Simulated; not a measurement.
# CsYbCl3 (Pm-3m): a soft mode frozen in

Wanted: the energy along a soft mode of CsYbCl3 (Pm-3m) and the structure at the end.

Calculated with an electronic-structure code; DFT PBEsol+U, scalar-relativistic, plane waves, PAW.

### Step 1. The structure

Symmetry: Pm-3m, No. 221, cubic system. The conventional cell has a = 5.375 Å, b = 5.375 Å, c = 5.375 Å, α = 90.00°, β = 90.00°, γ = 90.00°. Nearest to Cs lie 12 Cl at 3.80 Å. Nearest to Yb lie 6 Cl at 2.69 Å. Cl has 2 Yb at 2.69 Å and 4 Cs at 3.80 Å nearest. Farther neighbours and most contacts between anions are not listed.

Structure file:

```cif
data_structure
_symmetry_space_group_name_H-M 'P 1'
_symmetry_Int_Tables_number 1
_cell_length_a 5.3753
_cell_length_b 5.3753
_cell_length_c 5.3753
_cell_angle_alpha 90.000
_cell_angle_beta 90.000
_cell_angle_gamma 90.000
_cell_volume 155.32
loop_
_atom_site_label
_atom_site_type_symbol
_atom_site_fract_x
_atom_site_fract_y
_atom_site_fract_z
_atom_site_occupancy
Cs1 Cs 0.00000 0.00000 0.00000 1
Yb2 Yb 0.50000 0.50000 0.50000 1
Cl3 Cl 0.50000 0.50000 0.00000 1
Cl4 Cl 0.50000 0.00000 0.50000 1
Cl5 Cl 0.00000 0.50000 0.50000 1
```

### Step 2. Response at finite wavevector

The cell comes from relaxations at this level that are not shown. Stability and thermal properties need the whole zone. Linear response on a 2×2×2 q mesh gives force constants as far as a supercell of that size would, and the tensors from the zone-centre run are typed in so that the long-range dipole term is interpolated apart.

Contents of input.yaml:

```yaml
crystal:
  lattice:
    - [5.3753260302, 0.0, 0.0]
    - [0.0, 5.3753260302, 0.0]
    - [0.0, 0.0, 5.3753260302]
  atoms:
    - { symbol: Cs, position: [0.0, 0.0, 0.0] }
    - { symbol: Yb, position: [0.5, 0.5, 0.5] }
    - { symbol: Cl, position: [0.5, 0.5, 0.0] }
    - { symbol: Cl, position: [0.5, 0.0, 0.5] }
    - { symbol: Cl, position: [0.0, 0.5, 0.5] }
kpoints:
  mp_grid: { grid: [4, 4, 4] }
hamiltonian:
  xc: pbesol
  hubbard: { sites: [{ species: Yb, l: f, u_eff: 6.0 }] }
scf:
  occupations: { method: fixed }
  convergence: { dr2_threshold: 1.0e-10 }
output:
  eigenvalues: true
phonons:
  method: dfpt
  qmesh: [2, 2, 2]
  temperatures: { t_max: 1000, t_step: 50 }
  qpath:
    path:
      - [[0.0, 0.0, 0.0], [0.0, 0.5, 0.0], [0.5, 0.5, 0.0], [0.0, 0.0, 0.0], [0.5, 0.5, 0.5], [0.0, 0.5, 0.0]]
      - [[0.5, 0.5, 0.5], [0.5, 0.5, 0.0]]
    npoints: 10
  non_analytic_term:
    high_frequency_dielectric_tensor: [[3.014, 0.0, 0.0], [0.0, 3.014, 0.0], [0.0, 0.0, 3.014]]
    born_effective_charges:
      - { species: Cs, tensor: [[1.3433, 0.0, 0.0], [0.0, 1.3433, 0.0], [0.0, 0.0, 1.3433]] }
      - { species: Yb, tensor: [[2.4554, 0.0, 0.0], [0.0, 2.4554, 0.0], [0.0, 0.0, 2.4554]] }
      - { species: Cl, tensor: [[-0.9166, 0.0, 0.0], [0.0, -0.9166, 0.0], [0.0, 0.0, -1.9655]] }
      - { species: Cl, tensor: [[-0.9166, 0.0, 0.0], [0.0, -1.9655, 0.0], [0.0, 0.0, -0.9166]] }
      - { species: Cl, tensor: [[-1.9655, 0.0, 0.0], [0.0, -0.9166, 0.0], [0.0, 0.0, -0.9166]] }
    source: "zone-centre run at this cell"
```

Command:

```sh
$ dft run input.yaml --threads 8 --pin off --max-ram 14336MiB --backend cpu --events-out ev --progress --plain --runs-dir out
```

Numbers of over 12 decimals in the logs are rounded to 6 here.

Output:

```text
Cs: projections on atomic orbitals take those of the free atom [Kr 4d10] 5s2 5p6 6s1, of charge +0.00 (hamiltonian.pseudopotentials.projection_atoms); the dataset's partial waves leave at most 8.5e-6 of an orbital's norm unspanned inside its sphere
Yb: projections on atomic orbitals take those of the free atom [Kr 4d10] 4f14 5s2 5p6 5d0 6s2, of charge +0.00 (hamiltonian.pseudopotentials.projection_atoms); the dataset's partial waves leave at most 1.5e-4 of an orbital's norm unspanned inside its sphere
Cl: projections on atomic orbitals take those of the free atom [Ne] 3s2 3p5, of charge +0.00 (hamiltonian.pseudopotentials.projection_atoms); the dataset's partial waves leave at most 2.1e-7 of an orbital's norm unspanned inside its sphere
Engine: dft, x86_64-unknown-linux-gnu
Pseudopotentials: kind: paw
Pseudopotential: Cs, paw, valence charge 9, recommended cutoff 420 eV (normal), Cs.paw
Pseudopotential: Yb, paw, valence charge 24, recommended cutoff 420 eV (normal), Yb.paw
Pseudopotential: Cl, paw, valence charge 7, recommended cutoff 420 eV (normal), Cl.paw
Functional definition: PBEsol
  exchange = pbesol_x
  correlation = pbesol_c
Crystal: 5 atoms, lattice volume = 155.315 Å³
Basis set: ecut = 420 eV, 2969 PW (Γ), exchange–correlation on 72×72×72 points (8 copies of the dense FFT grid, shifted against one another)
Bands: 33, of which v1, the nominal top of the filled ones, is band 27 counted from 1 (26 counted from 0)
Symmetry: 48 space group operations
k-points: 10 of 64
Non-local potential: Cs, projectors of the file, l = 0: 3, l = 1: 2, l = 2: 2, l = 3: 2
Non-local potential: Yb, projectors of the file, l = 0: 3, l = 1: 2, l = 2: 2, l = 3: 3
Non-local potential: Cl, projectors of the file, l = 0: 2, l = 1: 2, l = 2: 2
PAW form: soft (Blöchl's): semilocal exchange-correlation on the pseudo side does not see the compensation charge
PAW frozen core: Cs, regenerated for the run's functional, and the local potential with it (the file was generated under x = pbe(κ = 0.804, μ = 0.219515), c = pbe(β = 0.066725))
PAW frozen core: Yb, regenerated for the run's functional, and the local potential with it (the file was generated under x = pbe(κ = 0.804, μ = 0.219515), c = pbe(β = 0.066725))
PAW frozen core: Cl, regenerated for the run's functional, and the local potential with it (the file was generated under x = pbe(κ = 0.804, μ = 0.219515), c = pbe(β = 0.066725))
PAW one-centre angular grid: Cs, 194 points (default); XC on 64 Gauss nodes
PAW one-centre angular grid: Yb, 590 points (default); XC on 64 Gauss nodes
PAW one-centre angular grid: Cl, 110 points (default); XC on 64 Gauss nodes
Initial density: superposition of atomic densities (chi_scale 0.1, normalization cell, long waves kept (reshape's long-wave potential 0.00 eV rms))
Initial wavefunctions: pseudopotential atomic-orbital guess
Functional: x = pbesol(κ = 0.804, μ = 0.123457), c = pbesol(β = 0.046)
SCF iter   1: F=—  HF=-22457.016523 eV  |F-HF|=—  |Δ(HF+E_count)|=         —  Δρ=4.07e-2  dr2=3.50e0  ethr=3.10e-3  ⟨swp⟩=5.9  Hψ=1141  notcnv=0  defer=31
preconditioner: auto → Resta (q_TF=auto, 2.288 Å⁻¹)  ε∞=4.2  [insulator: Δε(μ)=3.965 eV  Ē_g=11.796 eV  n_scr=26 (ndim 8)  ℏωp=21.1 eV  f_vac=0.015  ε∞_Penn≈4.2]
SCF iter   2: F=—  HF=-22456.276925 eV  |F-HF|=—  |Δ(HF+E_count)|=   7.40e-1  Δρ=1.68e-2  dr2=7.92e-1  ethr=3.10e-3  ⟨swp⟩=3.3  Hψ=819  notcnv=0  defer=27
SCF iter   3: F=—  HF=-22455.909379 eV  |F-HF|=—  |Δ(HF+E_count)|=   3.68e-1  Δρ=1.64e-2  dr2=6.38e-1  ethr=1.47e-3  ⟨swp⟩=3.5  Hψ=806  notcnv=0  defer=33
SCF iter   4: F=—  HF=-22455.689410 eV  |F-HF|=—  |Δ(HF+E_count)|=   2.20e-1  Δρ=6.92e-3  dr2=1.59e-1  ethr=1.18e-3  ⟨swp⟩=2.7  Hψ=535  notcnv=0  defer=35
SCF iter   5: F=—  HF=-22455.638016 eV  |F-HF|=—  |Δ(HF+E_count)|=   5.14e-2  Δρ=1.51e-3  dr2=9.01e-3  ethr=2.94e-4  ⟨swp⟩=3.6  Hψ=728  notcnv=0  defer=37
SCF iter   6: F=—  HF=-22455.637267 eV  |F-HF|=—  |Δ(HF+E_count)|=   7.49e-4  Δρ=7.93e-4  dr2=1.05e-3  ethr=1.67e-5  ⟨swp⟩=3.5  Hψ=684  notcnv=0  defer=35
SCF iter   7: F=—  HF=-22455.637078 eV  |F-HF|=—  |Δ(HF+E_count)|=   1.89e-4  Δρ=1.52e-4  dr2=4.29e-5  ethr=1.94e-6  ⟨swp⟩=2.4  Hψ=606  notcnv=0  defer=37
SCF iter   8: F=—  HF=-22455.637089 eV  |F-HF|=—  |Δ(HF+E_count)|=   1.12e-5  Δρ=2.63e-5  dr2=9.16e-7  ethr=7.94e-8  ⟨swp⟩=2.0  Hψ=561  notcnv=0  defer=35
SCF iter   9: F=—  HF=-22455.637090 eV  |F-HF|=—  |Δ(HF+E_count)|=   8.50e-7  Δρ=5.59e-6  dr2=5.56e-8  ethr=1.70e-9  ⟨swp⟩=2.0  Hψ=581  notcnv=0  defer=30
SCF iter  10: F=—  HF=-22455.637090 eV  |F-HF|=—  |Δ(HF+E_count)|=   7.26e-8  Δρ=1.81e-6  dr2=4.79e-9  ethr=1.03e-10  ⟨swp⟩=2.0  Hψ=570  notcnv=0  defer=30
SCF iter  11: F=—  HF=-22455.637090 eV  |F-HF|=—  |Δ(HF+E_count)|=   3.06e-9  Δρ=5.74e-7  dr2=5.61e-10  ethr=8.87e-12  ⟨swp⟩=2.0  Hψ=552  notcnv=0  defer=30
SCF iter  12: F=-22455.637090 eV  HF=-22455.637090 eV  |F-HF|=1.09e-11  |Δ(HF+E_count)|=  1.02e-10  Δρ=7.02e-8  dr2=1.30e-11  ethr=1.00e-12  ⟨swp⟩=16.6  Hψ=2763  notcnv=0
SCF 1 converged in 12 iterations: F = -22455.637090 eV  dr2 = 1.30e-11
  greatest PAW one-centre occupation: 0.996 electrons in one spin orbital (limit 2), on the Yb atom at site 1 (counted from 0), in its partial waves of l = 0
NSCF: frozen V_eff on 10 k-points
NSCF: frozen V_eff on 10 k-points
DFPT response loops at q = (0, 0, 0) (fractional): preconditioner auto → Resta (q_TF=auto, 2.288 Å⁻¹)  ε∞=4.4 (no band partly filled); β = 1.00, the filter's whole step (`scf.mixing.beta` (0.50) is not read by the response loops at its default; to damp them type it under 1.00, their step now; it binds the ground state too); Anderson in place of MSR1; while a model of the screening serves, it and β = 1 on shorter waves in the place of filter and β
NSCF: frozen V_eff on 36 k-points
DFPT response loops at q = (0, 0, -0.5) (fractional): mixed as the last ones told, above
NSCF: frozen V_eff on 36 k-points
DFPT response loops at q = (0, -0.5, -0.5) (fractional): mixed as the last ones told, above
NSCF: frozen V_eff on 20 k-points
DFPT response loops at q = (-0.5, -0.5, -0.5) (fractional): mixed as the last ones told, above
SCF converged after 12 iterations
Free energy (F): -22455.637090 eV
Harris-Foulkes:  -22455.637090 eV  (|F-HF|=1.09e-11)
Internal energy: -22455.637090 eV  (E = F + TS)
E sigma→0 (E₀):  -22455.637090 eV
Fermi energy:    5.240840 eV
--- Per-component energies (eV) ---
  E_band       = -182.336720
  E_kinetic    = 979.758409
  E_local      = -9086.878009  (includes V_loc(G=0)·N_el)
  E_nonlocal   = 688.353472
  E_hartree    = 3942.918070
  E_xc         = -652.769720
  E_vxc        = -693.197345  (∫ρ·V_xc dr)
  E_hubbard    = 0.075247  (on-site DFT+U / exact-exchange correction)
  E_vhub       = -41.774091  (the Hubbard potential's part of the band-sum identity)
  E_paw        = -14155.266405  (= ΣΔE_a)
  E_vpaw       = 85.564083  (= ΣTr[D̂ρ^β])
  E_aug_tail   = 0.000280  (compensation charges beyond the density's cutoff)
  E_ewald      = -4173.337084
  E_core_change = 1.508650  (= ΣΔE_core)
  E_smearing   = -0.000000  (= −TS)
  E_closure    = 0.000000  (closes the sum)
  Σ components = -22455.637090   (vs F -22455.637090, Δ=0.00e0)
--- Band table (eV; the first three rows and the last of 10) ---
  k-point 0: bands = [... 23 lower, 5.0878, 5.2408, 5.2408, 5.2408, 8.3157, 8.7887, 8.7887, 8.7887, ... 2 higher]
  k-point 1: bands = [... 23 lower, 5.0873, 5.1293, 5.2103, 5.2103, 8.9499, 9.0454, 9.4843, 9.4843, ... 2 higher]
  k-point 2: bands = [... 23 lower, 5.0705, 5.0871, 5.1958, 5.1958, 9.1604, 10.1010, 10.1076, 10.5608, ... 2 higher]
  k-point 9: bands = [... 23 lower, 4.9807, 4.9885, 4.9885, 4.9885, 9.9487, 9.9487, 9.9487, 10.5384, ... 2 higher]
Occupation matrices written to <dir>
--- Phonons (Γ-DFPT): 4 representative perturbations + reference (Σ response iterations 28) ---
  ASR residual: 1.120e-4 → 0.000e0 eV/Å²; symmetrization residual: 3.235e-8 eV/Å²
  ASR residual per site (eV/Å²): 1.07e-5 1.12e-4 3.88e-5 3.88e-5 3.88e-5
  Γ frequencies (cm⁻¹): 0.00 0.00 0.00 35.71 35.71 35.71 57.86 57.86 57.86 74.73 74.73 74.73 235.18 235.18 235.18
--- Phonons (arbitrary-q DFPT): 4 irreducible q on the 2×2×2 mesh ---
  q = [0.0000, 0.0000, 0.0000] (star 1, of the zone-centre solve; hermiticity 1.03e-8, symmetrization 1.69e-11): -0.00 -0.00 0.00 35.71 35.71 35.71 57.86 57.86 57.86 74.73 74.73 74.73 235.18 235.18 235.18
  q = [0.0000, 0.0000, -0.5000] (star 3, 9 solved perturbations in 126 linear systems a pass and spin channel, the states on 18 of 64 k-point pairs; hermiticity 7.10e-9, symmetrization 3.32e-11): 29.89 29.89 32.86 32.86 50.61 64.20 70.33 70.33 71.98 71.98 84.91 124.71 234.57 234.57 259.94
  q = [0.0000, -0.5000, -0.5000] (star 3, 9 solved perturbations in 126 linear systems a pass and spin channel, the states on 18 of 64 k-point pairs; hermiticity 1.73e-8, symmetrization 1.83e-11): -27.26 29.85 34.07 34.07 47.73 71.26 71.26 73.43 73.43 113.58 114.40 114.40 230.39 233.90 269.72
  q = [-0.5000, -0.5000, -0.5000] (star 1, 4 solved perturbations in 53 linear systems a pass and spin channel, the states on 10 of 64 k-point pairs; hermiticity 1.40e-8, symmetrization 1.91e-11): -30.08 -30.08 -30.08 34.07 34.07 34.07 105.43 105.43 105.43 110.93 110.93 110.93 229.76 229.76 276.30
  sum rule: each row above includes the acoustic sum rule's correction from the zone centre's row sums; it moved no ω² by more than (0.55 cm⁻¹)²
  mesh force constants: q→R imaginary residual 4.47e-18; ASR residual 1.120e-4 → 0.000e0 eV/Å²; symmetrization residual 1.066e-14 eV/Å²
  interpolated dispersion: 63 rows × 15 modes
  density of states and harmonic sums: on the 12×12×12 q-mesh, interpolated from the force constants of a 2×2×2 supercell (with the dipole–dipole term of supplied tensors)
  largest difference from the sums on the solved wave vectors: F 2.52e-1 eV, S 3.28e-4 and C_V 7.58e-5 eV/K
  zero-point energy: 0.091774 eV/cell   skipped modes (ω ≤ 0): 36, of them read as no rigid motion or as one in doubt: 33 (2.431e-1 modes/cell left out, lowest -30.08 cm⁻¹)   left out of the sums: 1.63e-2 of the cell's modes: C_V's classical limit lies that fraction below 3 k_B per atom; for a crystal, a wire or a layer, F and S can be off by more, and a phonons.interpolated_qmesh denser along its periods is the remedy for the sampling
```

Elapsed: 40 s, on 8 threads of Intel Xeon Platinum 8559C (Emerald Rapids), shared host; peak memory 2.5 GiB.

Reading the cycles: dr2 is the Hartree energy of the density residual (eV), the measure of convergence; HF is the Harris–Foulkes estimate of the energy, which meets the free energy F at convergence.

A gap read on the k-mesh alone can miss the band edges.

This step gave:

```yaml
gap_on_the_k_mesh: 3.075 eV
volume_per_atom: 31.06 Å³
sum_rule_residual_before_enforcement: 1.12e-4 eV/Å²
lowest_frequency_on_the_path: -30.08 cm⁻¹
point_group: m-3m
highest_frequency_on_the_path_or_at_a_solved_wavevector: 276.3 cm⁻¹
highest_optical_mode_at_the_zone_centre_no_lo_to_term: 235.2 cm⁻¹
lowest_optical_zone_centre_mode: 35.71 cm⁻¹
lowest_mode_on_the_q_mesh_acoustic_modes_at_gamma_apart: -30.08 cm⁻¹
```

Frequencies (cm⁻¹) solved at each irreducible wavevector; negative means imaginary. Frequencies by wavevector, by row:

| q in reciprocal lattice units | star | mode 1 | mode 2 | mode 3 | mode 4 | mode 13 | mode 14 | mode 15 |
| --- | --- | --- | --- | --- | --- | --- | --- | --- |
| 0 0 0 | 1 | 0 | 0 | 0 | 35.7 | 235.2 | 235.2 | 235.2 |
| 0 0 -0.5 | 3 | 29.9 | 29.9 | 32.9 | 32.9 | 234.6 | 234.6 | 259.9 |
| 0 -0.5 -0.5 | 3 | -27.3 | 29.9 | 34.1 | 34.1 | 230.4 | 233.9 | 269.7 |
| -0.5 -0.5 -0.5 | 1 | -30.1 | -30.1 | -30.1 | 34.1 | 229.8 | 229.8 | 276.3 |

Interpolated from a 2×2×2 q mesh, with the LO-TO term (at Γ the limit along the path; where Γ stands inside the path, tables give the limit on arrival). Phonon branches along the path, in cm⁻¹:

| point | branch 1 | branch 2 | branch 3 | branch 4 | branch 12 | branch 13 | branch 14 | branch 15 |
| --- | --- | --- | --- | --- | --- | --- | --- | --- |
| Γ | 0 | 0 | 0 | 36 | 110 | 235 | 235 | 264 |
| halfway | 20 | 20 | 35 | 35 | 114 | 235 | 235 | 262 |
| X | 30 | 30 | 33 | 33 | 125 | 235 | 235 | 260 |
| halfway | 30 | 30 | 32 | 41 | 122 | 232 | 234 | 266 |
| M | -27 | 30 | 34 | 34 | 114 | 230 | 234 | 270 |
| halfway | 27 | 33 | 38 | 38 | 115 | 232 | 235 | 265 |
| Γ | 0 | 0 | 0 | 36 | 110 | 235 | 235 | 264 |
| halfway | 33 | 33 | 36 | 40 | 114 | 232 | 232 | 268 |
| R | -30 | -30 | -30 | 34 | 111 | 230 | 230 | 276 |
| halfway | 26 | 29 | 33 | 37 | 120 | 231 | 232 | 270 |
| X | 30 | 30 | 33 | 33 | 125 | 235 | 235 | 260 |
| jump to R | -30 | -30 | -30 | 34 | 111 | 230 | 230 | 276 |
| halfway | -29 | 28 | 28 | 32 | 114 | 230 | 232 | 273 |
| M | -27 | 30 | 34 | 34 | 114 | 230 | 234 | 270 |

Symmetry leaves 4 wavevectors to solve. The lowest mode among them, the acoustic zeros apart, lies at q = (-0.5, -0.5, -0.5) and is imaginary, 30.1i cm⁻¹, so the energy falls along it.

### Step 3. The mode frozen in, largest atomic shift 0 Å

The mode followed lies at q = (-0.5, -0.5, -0.5) with frequency 30.1i cm⁻¹ and is 3-fold degenerate, the softest among the wavevectors solved. At small amplitude the distorted cell has space group no. 167 by a symmetry search on the positions. The undistorted cell that holds it gives the zero of energy on the same k mesh.

System of this step: CsYbCl3. Symmetry: Pm-3m, No. 221, cubic system. Conventional cell: a = 5.375 Å, b = 5.375 Å, c = 5.375 Å, α = 90.00°, β = 90.00°, γ = 90.00°. Nearest to Cs lie 12 Cl at 3.80 Å. Yb has 6 Cl at 2.69 Å nearest. Nearest to Cl lie 2 Yb at 2.69 Å and 4 Cs at 3.80 Å. Farther neighbours and most contacts between anions are not listed.

Contents of input.yaml:

```yaml
crystal:
  lattice:
    - [5.3753260302, 5.3753260302, 0.0]
    - [5.3753260302, 0.0, 5.3753260302]
    - [5.3753260302, 0.0, -5.3753260302]
  atoms:
    - { symbol: Cs, position: [0.0, 0.5, 0.5] }
    - { symbol: Cs, position: [0.0, 0.0, 1.0] }
    - { symbol: Yb, position: [0.5, 0.25, 0.75] }
    - { symbol: Yb, position: [0.5, 0.75, 0.25] }
    - { symbol: Cl, position: [0.5, 0.5, 0.5] }
    - { symbol: Cl, position: [0.5, 0.0, 0.0] }
    - { symbol: Cl, position: [0.0, 0.0, 0.5] }
    - { symbol: Cl, position: [0.0, 0.5, 0.0] }
    - { symbol: Cl, position: [0.5, 0.5, 0.0] }
    - { symbol: Cl, position: [0.5, 0.0, 0.5] }
kpoints:
  mp_grid: { grid: [4, 4, 4] }
hamiltonian:
  xc: pbesol
  hubbard: { sites: [{ species: Yb, l: f, u_eff: 6.0 }] }
scf:
  occupations: { method: gaussian, width: 0.02 }
output:
  forces: true
  stress: true
  eigenvalues: true
```

Output:

```text
[...]
Crystal: 10 atoms, lattice volume = 310.631 Å³
Basis set: ecut = 420 eV, 5985 PW (Γ), exchange–correlation on 108×108×108 points (8 copies of the dense FFT grid, shifted against one another)
Bands: 65, of which v1, the nominal top of the filled ones, is band 54 counted from 1 (53 counted from 0)
Symmetry: 96 space group operations
[...]
k-points: 8 of 64
[...]
k-point 0: bands = [... 50 lower, 5.0879, 5.2410, 5.2410, 5.2410, 8.3158, 8.7889, 8.7889, 8.7889, ... 7 higher]
  k-point 1: bands = [... 50 lower, 5.0759, 5.1594, 5.1899, 5.1899, 8.8907, 9.1518, 9.1518, 9.2086, ... 7 higher]
  k-point 2: bands = [... 50 lower, 5.0956, 5.0956, 5.0956, 5.0956, 9.7164, 9.7164, 9.8713, 9.8713, ... 7 higher]
  k-point 7: bands = [... 50 lower, 5.1173, 5.1173, 5.1329, 5.1329, 9.7612, 9.7612, 10.4823, 10.4823, ... 7 higher]
Occupation matrices written to <dir>
[key lines of the parts left out:]
SCF converged after 9 iterations
Free energy (F): -44911.276248 eV
Fermi energy:    6.778462 eV
P = ⅓ Tr σ = -0.0010 GPa (-0.010 kbar)
```

The job ended after 1.9 s (8 threads; peak memory 1.2 GiB).

This step gave:

- pressure: -9.65e-4 GPa
- energy from the undistorted cell: 0 meV/atom

At this level the gap is 3.07 eV on the k-mesh of the self-consistent run, which can miss the band edges.

### Step 4. The mode frozen in, largest atomic shift 0.22 Å

The atoms are moved along the unstable eigenvector, the largest shift by 0.22 Å, with the cell fixed.

input.yaml, the sections that differ from step 3:

```yaml
crystal:
  lattice:
    - [5.3753260302, 5.3753260302, 0.0]
    - [5.3753260302, 0.0, 5.3753260302]
    - [5.3753260302, 0.0, -5.3753260302]
  atoms:
    - { symbol: Cs, position: [0.0, 0.5, 0.5] }
    - { symbol: Cs, position: [0.0, 0.0, 1.0] }
    - { symbol: Yb, position: [0.5, 0.25, 0.75] }
    - { symbol: Yb, position: [0.5, 0.75, 0.25] }
    - { symbol: Cl, position: [0.4710597104, 0.5, 0.5] }
    - { symbol: Cl, position: [0.5289402896, 0.0, 0.0] }
    - { symbol: Cl, position: [0.0, 0.0289402896, 0.5] }
    - { symbol: Cl, position: [0.0, 0.4710597104, 0.0] }
    - { symbol: Cl, position: [0.4710597104, 0.5289402896, 0.0] }
    - { symbol: Cl, position: [0.5289402896, -0.0289402896, 0.5] }
# kpoints, hamiltonian, scf, output: as in step 3
```

Output:

```text
[...]
Crystal: 10 atoms, lattice volume = 310.631 Å³
Basis set: ecut = 420 eV, 5985 PW (Γ), exchange–correlation on 108×108×108 points (8 copies of the dense FFT grid, shifted against one another)
Bands: 65, of which v1, the nominal top of the filled ones, is band 54 counted from 1 (53 counted from 0)
Symmetry: 12 space group operations
[...]
k-points: 13 of 64
[...]
k-point 0: bands = [... 50 lower, 5.0487, 5.1965, 5.1965, 5.2004, 8.3087, 8.8219, 8.8219, 8.8444, ... 7 higher]
  k-point 1: bands = [... 50 lower, 5.0363, 5.1211, 5.1475, 5.1475, 8.8844, 9.1730, 9.1730, 9.2696, ... 7 higher]
  k-point 2: bands = [... 50 lower, 5.0562, 5.0562, 5.0562, 5.0562, 9.7060, 9.7060, 9.8732, 9.8732, ... 7 higher]
  k-point 12: bands = [... 50 lower, 5.0789, 5.0789, 5.0946, 5.0946, 9.7446, 9.7446, 10.3056, 10.3056, ... 7 higher]
Occupation matrices written to <dir>
[key lines of the parts left out:]
SCF converged after 9 iterations
Free energy (F): -44911.286127 eV
Fermi energy:    6.754561 eV
P = ⅓ Tr σ = -0.0767 GPa (-0.767 kbar)
```

Wall time 2.9 s (8 threads); peak memory 1.5 GiB.

This step gave:

| Quantity | Value |
| --- | --- |
| pressure | -0.07671 GPa |
| gap on the k-mesh | 3.108 eV |
| energy from the undistorted cell | -0.988 meV/atom |

The energy, extrapolated to zero smearing, is -0.99 meV/atom against the undistorted cell.

The run ends at a pressure of -0.08 GPa, with forces up to 0.0042 eV/Å.

[end of part 1 of 3]

[Logs are printed without paths, hosts, clocks, repeated set-up lines and the standing remarks that a program may print on its own settings, such as how far it seeks lower states.]

[Hosts, paths, dates, database ids (printed as entryN), source tags and the programs' standing remarks are cut or masked in the printed files.]
